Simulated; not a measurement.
**Charge state +1 of H_i (bond centre, by Br) in LiBr (Fm-3m)**

Aim: the structure, spin and electronic states of H_i (bond centre, by Br) in LiBr (Fm-3m) with charge +1. The model is a cell of 54 host atoms with 1 H put in.

Method: plane-wave PAW DFT, PBE; relaxation and single points of a defect supercell at fixed charge in a uniform background.

## Step 1: Starting point

The cell holds 55 atoms: 27 Li, 27 Br and 1 H. Its edges and angles: a = 11.686 Å, b = 11.686 Å, c = 11.686 Å, α = 60.0°, β = 60.0°, γ = 60.0°. It derives from LiBr (space group Fm-3m). Nearest the centre at fractional (0.417, 0.583, 0.583): H55 at 0.00 Å, Br28 at 1.38 Å, Li35 at 1.38 Å, Li51 at 3.08 Å, Li47 at 3.08 Å, Li29 at 3.08 Å, Li33 at 3.08 Å, Br16 at 3.08 Å. The cell carries charge +1.

Structure file:

```xyz
55
Lattice="0.0000 8.2633 8.2633 8.2633 0.0000 8.2633 8.2633 8.2633 0.0000" Properties=species:S:1:pos:R:3 pbc="T T T"
Li    0.0000    0.0000    0.0000
Br    2.7544    2.7544    2.7544
Li    2.7544    2.7544    0.0000
Br    5.5089    5.5089    2.7544
Li    5.5089    5.5089    0.0000
Br    8.2633    8.2633    2.7544
Li    2.7544    0.0000    2.7544
Br    5.5089    2.7544    5.5089
Li    5.5089    2.7544    2.7544
Br    8.2633    5.5089    5.5089
Li    8.2633    5.5089    2.7544
Br   11.0178    8.2633    5.5089
Li    5.5089    0.0000    5.5089
Br    8.2633    2.7544    8.2633
Li    8.2633    2.7544    5.5089
Br   11.0178    5.5089    8.2633
Li   11.0178    5.5089    5.5089
Br   13.7722    8.2633    8.2633
Li    0.0000    2.7544    2.7544
Br    2.7544    5.5089    5.5089
Li    2.7544    5.5089    2.7544
Br    5.5089    8.2633    5.5089
Li    5.5089    8.2633    2.7544
Br    8.2633   11.0178    5.5089
Li    2.7544    2.7544    5.5089
Br    5.5089    5.5089    8.2633
Li    5.5089    5.5089    5.5089
Br    8.2633    8.2633    8.2633
Li    8.2633    8.2633    5.5089
Br   11.0178   11.0178    8.2633
Li    5.5089    2.7544    8.2633
Br    8.2633    5.5089   11.0178
Li    8.2633    5.5089    8.2633
Br   11.0178    8.2633   11.0178
Li   11.0178    8.2633    8.2633
Br   13.7722   11.0178   11.0178
Li    0.0000    5.5089    5.5089
Br    2.7544    8.2633    8.2633
Li    2.7544    8.2633    5.5089
Br    5.5089   11.0178    8.2633
Li    5.5089   11.0178    5.5089
Br    8.2633   13.7722    8.2633
Li    2.7544    5.5089    8.2633
Br    5.5089    8.2633   11.0178
Li    5.5089    8.2633    8.2633
Br    8.2633   11.0178   11.0178
Li    8.2633   11.0178    8.2633
Br   11.0178   13.7722   11.0178
Li    5.5089    5.5089   11.0178
Br    8.2633    8.2633   13.7722
Li    8.2633    8.2633   11.0178
Br   11.0178   11.0178   13.7722
Li   11.0178   11.0178   11.0178
Br   13.7722   13.7722   13.7722
H     9.6405    8.2633    8.2633
```

Screening for the image-charge correction: ε∞ = 3.56, ε0 = 12.63, from a response run on this crystal (DFPT, PBEsol) at that run's own cell.

The cell's shortest repeat is 11.7 Å.

## Step 2: Geometry, PBE

Random displacements of about 0.05 Å break the site symmetry at the start, so that the relaxation can reach a distorted minimum if there is one. Forces are taken at the zone centre alone. The cell holds 1 electron fewer than the neutral one, with a uniform background that keeps it neutral on the whole.

Contents of qp1.relax_smeared/input.yaml:

```yaml
crystal:
  lattice:
    - [0.0, 2.75444022, 2.75444022]
    - [2.75444022, 0.0, 2.75444022]
    - [2.75444022, 2.75444022, 0.0]
  atoms:
    - { symbol: Li, position: [0.0, 0.0, 0.0] }
    - { symbol: Br, position: [0.5, 0.5, 0.5] }
  supercell: [3, 3, 3]
  defects:
    - { interstitial: { symbol: H, position: [0.416667, 0.583333, 0.583333] } }
total_charge: 1
basis:
  ecutwfc: 340
  xc_grid: 2
hamiltonian:
  xc: pbe
kpoints:
  mp_grid: { grid: [1, 1, 1] }
scf:
  occupations: { method: fermi_dirac, width: 0.01 }
  max_iter: 100
output:
  forces: true
  charged_corrections: { epsilon: 3.56, static_epsilon: 12.63 }
relax:
  f_tol: 0.01
  max_steps: 80
  random_displacement: { amplitude: 0.05, seed: 7 }
checkpoint:
  write: "../qp1.relax_smeared.run"
  compress: false
  write_wavefunctions: true
  write_every: 100000
```

Launch:

```
dft run input.yaml --threads 4 --pin off --max-ram 7536MiB --backend cpu --events-out ev --progress --plain --runs-dir out
```

Numbers of over 12 decimals in the logs are rounded to 6 here.

What it wrote:

```text
[... repeated set-up lines and file paths are left out, and long positions are rounded to six places ...]
Warning: basis.ecutwfc = 340 eV is below the records' recommended 420 eV, and the density's cutoff is lower with it unless basis.ecutrho_ratio is high enough to keep the records' density cutoff: compare with a run at a higher cutoff
Engine: dft, aarch64-unknown-linux-gnu
Pseudopotentials: kind: paw
Pseudopotential: Li, paw, valence charge 3, recommended cutoff 420 eV (normal), Li.paw
Pseudopotential: Br, paw, valence charge 7, recommended cutoff 420 eV (normal), Br.paw
Pseudopotential: H, paw, valence charge 1, recommended cutoff 420 eV (normal), H.paw
Functional definition: PBE
  parameter kappa = 0.804
  parameter beta = 0.066725
  exchange = pbe_x(kappa = kappa, mu = beta*pi^2/3)
  correlation = pbe_c(beta = beta)
Crystal: 55 atoms, lattice volume = 1128.480 Å³
Basis set: ecut = 340 eV, 16145 PW (Γ), exchange–correlation on 144×144×144 points (8 copies of the dense FFT grid, shifted against one another)
Bands: 190, of which v1, the nominal top of the filled ones, is band 135 counted from 1 (134 counted from 0)
Symmetry: 1 space group operations
k-points: 1
Non-local potential: Li, projectors of the file, l = 0: 3, l = 1: 2, l = 2: 1
Non-local potential: Br, projectors of the file, l = 0: 2, l = 1: 2, l = 2: 2
Non-local potential: H, projectors of the file, l = 0: 2, l = 1: 1
PAW form: soft (Blöchl's): semilocal exchange-correlation on the pseudo side does not see the compensation charge
PAW one-centre angular grid: Li, 110 points (default); XC on 64 Gauss nodes
PAW one-centre angular grid: Br, 110 points (default); XC on 64 Gauss nodes
PAW one-centre angular grid: H, 110 points (default); XC on 64 Gauss nodes
Initial density: superposition of atomic densities (neutral atoms scaled as one to the charged cell's electrons: chi_scale 0, normalization atom), corrected by the library's trained network
Initial wavefunctions: pseudopotential atomic-orbital guess
Functional: x = pbe(κ = 0.804, μ = 0.219515), c = pbe(β = 0.066725)
SCF iter   1: F=—  HF=-80770.219350 eV  |F-HF|=—  |Δ(HF+E_count)|=         —  Δρ=3.59e-3  dr2=3.61e-1  ethr=1.77e-3  ⟨swp⟩=9.0  Hψ=992  notcnv=0  defer=31
preconditioner: auto → Resta (q_TF=auto, 2.150 Å⁻¹)  ε∞=2.9  [insulator: Δε(μ)=3.306 eV  Ē_g=11.720 eV  σ=0.010 eV  W_gap=1.00  n_scr=168 (ndim 8)  ℏωp=16.2 eV  f_vac=0.000  D(μ)=0.00/eV (n_scr^D=0)  ε∞_Penn≈2.9]
SCF iter   2: F=—  HF=-80770.118131 eV  |F-HF|=—  |Δ(HF+E_count)|=   1.01e-1  Δρ=1.69e-3  dr2=7.67e-2  ethr=1.34e-4  ⟨swp⟩=3.0  Hψ=311  notcnv=0  defer=46
SCF iter   3: F=—  HF=-80770.092721 eV  |F-HF|=—  |Δ(HF+E_count)|=   2.54e-2  Δρ=4.88e-4  dr2=5.48e-3  ethr=2.84e-5  ⟨swp⟩=4.0  Hψ=292  notcnv=0  defer=49
SCF iter   4: F=—  HF=-80770.092075 eV  |F-HF|=—  |Δ(HF+E_count)|=   6.47e-4  Δρ=1.13e-4  dr2=2.65e-4  ethr=2.03e-6  ⟨swp⟩=3.0  Hψ=364  notcnv=0  defer=49
SCF iter   5: F=—  HF=-80770.092533 eV  |F-HF|=—  |Δ(HF+E_count)|=   4.59e-4  Δρ=3.28e-5  dr2=1.47e-5  ethr=9.83e-8  ⟨swp⟩=3.0  Hψ=251  notcnv=0  defer=49
SCF iter   6: F=-80770.092540 eV  HF=-80770.092540 eV  |F-HF|=1.31e-7  |Δ(HF+E_count)|=   7.18e-6  Δρ=5.79e-6  dr2=5.80e-7  ethr=9.26e-10  ⟨swp⟩=5.0  Hψ=613  notcnv=0
SCF 1 converged in 6 iterations: F = -80770.092540 eV  dr2 = 5.80e-7
  greatest PAW one-centre occupation: 0.999 electrons in one spin orbital (limit 2), on the Li atom at site 34 (counted from 0), in its partial waves of l = 0
relax step   1: F+E_penalty+E_count = -80770.09254038 eV  Δ(F+E_penalty+E_count) = +0.000e0 eV  max|allowed force component| = 3.440e0 eV/Å  Δτ_max = 0.0000 Å  (6 SCF iters, dr2 threshold 2.50e-6 eV, accepted)
[... the SCF cycles and remarks between the steps are left out from here to the last step ...]
relax step   2: F+E_penalty+E_count = -80771.27048776 eV  Δ(F+E_penalty+E_count) = -1.178e0 eV  max|allowed force component| = 2.042e0 eV/Å  Δτ_max = 0.1909 Å  (5 SCF iters, dr2 threshold 1.00e-4 eV, accepted)
relax step   3: F+E_penalty+E_count = -80771.72351585 eV  Δ(F+E_penalty+E_count) = -4.530e-1 eV  max|allowed force component| = 1.268e0 eV/Å  Δτ_max = 0.2000 Å  (5 SCF iters, dr2 threshold 1.00e-4 eV, accepted)
relax step   4: F+E_penalty+E_count = -80771.98482313 eV  Δ(F+E_penalty+E_count) = -2.613e-1 eV  max|allowed force component| = 6.164e-1 eV/Å  Δτ_max = 0.1949 Å  (5 SCF iters, dr2 threshold 1.00e-4 eV, accepted)
relax step   5: F+E_penalty+E_count = -80772.07168860 eV  Δ(F+E_penalty+E_count) = -8.687e-2 eV  max|allowed force component| = 6.544e-1 eV/Å  Δτ_max = 0.1944 Å  (4 SCF iters, dr2 threshold 8.98e-5 eV, accepted)
relax step   6: F+E_penalty+E_count = -80772.15427840 eV  Δ(F+E_penalty+E_count) = -8.259e-2 eV  max|allowed force component| = 4.836e-1 eV/Å  Δτ_max = 0.1942 Å  (4 SCF iters, dr2 threshold 1.00e-4 eV, accepted)
relax step   7: F+E_penalty+E_count = -80772.24528314 eV  Δ(F+E_penalty+E_count) = -9.100e-2 eV  max|allowed force component| = 2.394e-1 eV/Å  Δτ_max = 0.1952 Å  (4 SCF iters, dr2 threshold 1.00e-4 eV, accepted)
relax step   8: F+E_penalty+E_count = -80772.34155877 eV  Δ(F+E_penalty+E_count) = -9.628e-2 eV  max|allowed force component| = 1.426e-1 eV/Å  Δτ_max = 0.2000 Å  (5 SCF iters, dr2 threshold 1.40e-5 eV, accepted)
relax step   9: F+E_penalty+E_count = -80772.40795546 eV  Δ(F+E_penalty+E_count) = -6.640e-2 eV  max|allowed force component| = 8.295e-2 eV/Å  Δτ_max = 0.2000 Å  (6 SCF iters, dr2 threshold 4.99e-6 eV, accepted)
relax step  10: F+E_penalty+E_count = -80772.40880808 eV  Δ(F+E_penalty+E_count) = -8.526e-4 eV  max|allowed force component| = 2.168e-1 eV/Å  Δτ_max = 0.1922 Å  (6 SCF iters, dr2 threshold 2.33e-6 eV, accepted)
relax step  11: F+E_penalty+E_count = -80772.42263244 eV  Δ(F+E_penalty+E_count) = -1.382e-2 eV  max|allowed force component| = 2.000e-2 eV/Å  Δτ_max = 0.0683 Å  (4 SCF iters, dr2 threshold 1.59e-5 eV, accepted)
relax step  12: F+E_penalty+E_count = -80772.42263288 eV  Δ(F+E_penalty+E_count) = -4.429e-7 eV  max|allowed force component| = 2.007e-2 eV/Å  Δτ_max = 0.0000 Å  (3 SCF iters, accepted)
SCF iter   1: F=—  HF=-80772.422960 eV  |F-HF|=—  |Δ(HF+E_count)|=         —  Δρ=3.91e-4  dr2=1.33e-3  ethr=2.76e-6  ⟨swp⟩=7.0  Hψ=570  notcnv=0  defer=46
SCF iter   2: F=—  HF=-80772.422875 eV  |F-HF|=—  |Δ(HF+E_count)|=   8.54e-5  Δρ=2.01e-4  dr2=2.94e-4  ethr=4.92e-7  ⟨swp⟩=2.0  Hψ=258  notcnv=0  defer=46
SCF iter   3: F=—  HF=-80772.422882 eV  |F-HF|=—  |Δ(HF+E_count)|=   7.10e-6  Δρ=2.88e-5  dr2=9.40e-6  ethr=1.09e-7  ⟨swp⟩=2.0  Hψ=237  notcnv=0  defer=46
SCF iter   4: F=—  HF=-80772.423247 eV  |F-HF|=—  |Δ(HF+E_count)|=   3.65e-4  Δρ=6.56e-6  dr2=5.77e-7  ethr=3.48e-9  ⟨swp⟩=2.0  Hψ=279  notcnv=0  defer=46
SCF iter   5: F=-80772.423247 eV  HF=-80772.423247 eV  |F-HF|=3.93e-8  |Δ(HF+E_count)|=   4.13e-7  Δρ=1.87e-6  dr2=3.89e-8  ethr=3.70e-11  ⟨swp⟩=5.0  Hψ=611  notcnv=0
SCF 13 converged in 5 iterations: F = -80772.423247 eV  dr2 = 3.89e-8
relax step  13: F+E_penalty+E_count = -80772.42324728 eV  Δ(F+E_penalty+E_count) = -6.144e-4 eV  max|allowed force component| = 2.738e-3 eV/Å  Δτ_max = 0.0185 Å  (5 SCF iters, accepted)
NSCF: frozen V_eff on 1 k-points
the band table was solved once a step of the walk had ended and its energy, with any forces and stress, was formed, with the checks that follow a solve (1063 applications of the Hamiltonian). They found nothing against the state; [...]
SCF converged after 5 iterations
Free energy (F): -80772.423247 eV
Harris-Foulkes:  -80772.423247 eV  (|F-HF|=3.93e-8)
Internal energy: -80772.423247 eV  (E = F + TS)
E sigma→0 (E₀):  -80772.423247 eV
Fermi energy:    4.327655 eV
--- Per-component energies (eV) ---
  E_band       = -2761.583216
  E_kinetic    = 4216.418523
  E_local      = -8505.304919  (includes V_loc(G=0)·N_el)
  E_nonlocal   = 1002.630604
  E_hartree    = 2191.302436
  E_xc         = -7455.179363
  E_vxc        = -3200.288825  (∫ρ·V_xc dr)
  E_paw        = -61225.844464  (= ΣΔE_a)
  E_vpaw       = -657.646107  (= ΣTr[D̂ρ^β])
  E_aug_tail   = 0.000702  (compensation charges beyond the density's cutoff)
  E_ewald      = -10996.446767
  E_smearing   = -0.000000  (= −TS)
  E_closure    = 0.000000  (closes the sum)
  E_deformation_potential = 10.549245  (in the stress; not in F)
  Σ components = -80772.423247   (vs F -80772.423247, Δ=0.00e0)
--- Forces (eV/Å), atoms counted from 1 ---
  atom   1  Li     0.00047395     0.00025509    -0.00002885
  atom   2  Br    -0.00042722    -0.00028730     0.00110894
  [... 9 atoms left out ...]
  atom  12  Br     0.00048660     0.00020687    -0.00017215
  [... 15 atoms left out ...]
  atom  28  Br    -0.00047272     0.00164587     0.00035338
  atom  29  Li     0.00004875     0.00036434     0.00060173
  atom  30  Br     0.00031046    -0.00031168     0.00000855
  [... 2 atoms left out ...]
  atom  33  Li     0.00026006     0.00064677    -0.00027969
  atom  34  Br     0.00018378    -0.00004545     0.00005034
  atom  35  Li    -0.00039321     0.00017798    -0.00042226
  [... 11 atoms left out ...]
  atom  47  Li    -0.00128446    -0.00024110    -0.00007793
  [... 3 atoms left out ...]
  atom  51  Li     0.00013905     0.00034935    -0.00048370
  [... 3 atoms left out ...]
  atom  55  H      0.00166266    -0.00130666     0.00011114
  max |Σ_I F_I| component: 1.86e-4 eV/Å
--- Charged-cell corrections in eV (Makov–Payne, q = +1.000 e, ε = 12.630) ---
  F (periodic)     = -80772.423247  (uncorrected; the corrections below are reported, never added to it)
  E_corr1          = +0.158147  (monopole, q²α_M/2εL)
  F Makov-Payne    = -80772.265101  (F + E_corr1; no measured alignment; for a localised charge, not one spread in a band: unchecked)
  no potential alignment in this run, which stands beside a crystal: run the host's input off dft write-host-input, and read the two finished runs by dft place-levels (neither reads a slab, a wire or a sheet, whose cell leaves a vacuum)
--- Band table (eV) ---
  k-point 0: bands = ["-42.4522", "-42.4520", "-42.4214", "-42.4210", [... 182 left out ...] "11.1726", "11.2360", "11.2413", "11.2426"]
--- Relaxed structure (13 steps of the walk, 13 accepted, 0 SCFs on fresh bases) ---
  F+E_penalty+E_count = -80772.42324728 eV   max|allowed force component| = 2.738e-3 eV/Å
  atoms:
    - { symbol: Li, position: [0.001400, -0.001632, 0.001529] }
    - { symbol: Br, position: [0.165470, 0.160014, 0.173057] }
    [... 9 atoms left out ...]
    - { symbol: Br, position: [0.167339, 0.498426, 0.838324] }
    [... 15 atoms left out ...]
    - { symbol: Br, position: [0.481475, 0.518242, 0.501483] }
    - { symbol: Li, position: [0.326303, 0.325177, 0.675662] }
    - { symbol: Br, position: [0.503392, 0.496369, 0.838431] }
    [... 2 atoms left out ...]
    - { symbol: Li, position: [0.333727, 0.666182, 0.298611] }
    - { symbol: Br, position: [0.501332, 0.832421, 0.504335] }
    - { symbol: Li, position: [0.333723, 0.666274, 0.704220] }
    [... 11 atoms left out ...]
    - { symbol: Li, position: [0.678888, 0.320874, 0.682616] }
    [... 3 atoms left out ...]
    - { symbol: Li, position: [0.674614, 0.673429, 0.327364] }
    [... 3 atoms left out ...]
    - { symbol: H, position: [0.335834, 0.663856, 0.501529] }
```

It took 65 s on 4 threads of Arm Neoverse N1, shared host; peak memory 0.86 GiB.

The steps of the relaxation:

```
step  energy less that of the first step (eV)  largest force component (eV/Å)
   1                                   0.0000                          3.4399
   2                                  -1.1779                          2.0421
   3                                  -1.6310                          1.2683
   4                                  -1.8923                          0.6164
   5                                  -1.9791                          0.6544
   6                                  -2.0617                          0.4836
   7                                  -2.1527                          0.2394
   8                                  -2.2490                          0.1426
   9                                  -2.3154                          0.0829
  10                                  -2.3163                          0.2168
  11                                  -2.3301                          0.0200
  12                                  -2.3301                          0.0201
  13                                  -2.3307                          0.0027
```

The atoms that moved most (Å, from the sites as typed, ahead of the random displacement, the mean shift of all atoms taken out):

```
atom      dx      dy      dz  length
 H55  -0.015  -1.338  -0.001   1.338
Li35   0.303   0.319   0.002   0.440
Li33  -0.295  -0.278   0.001   0.405
Br16  -0.184   0.210   0.000   0.279
Li47   0.024   0.239   0.000   0.240
 Li5   0.224   0.043   0.000   0.228
Li45  -0.213   0.000   0.000   0.213
Br28   0.159  -0.135   0.000   0.208
```

The largest force component ends at 0.0027 eV/Å, within the tolerance of 0.01 eV/Å. The energy fell by 2.33 eV, counted from the randomly displaced start.

Neighbours of H55 at the end:

```
atom  distance (Å)
Br28         1.702
Br16         1.707
Li33         2.370
Li35         2.371
Br10         3.398
Br12         3.399
Br32         3.399
Br34         3.400
```

Among the atoms that came to bonding distance: Br16–H55 1.71 Å (from 3.08).

(Part 1 of 2 ends here.)

[Logs are printed without paths, hosts, clocks, repeated set-up lines and the standing remarks that a program may print on its own settings, such as how far it seeks lower states.]

[Hosts, paths, dates, database ids (printed as entryN), source tags and the programs' standing remarks are cut or masked in the printed files.]

[A defect's name tells the site on which it was built; relaxed atoms can leave that site.]

[For some hosts the program warned that the k-mesh of the response run may be too coarse for force constants and the static dielectric constant; such warnings are not shown here.]
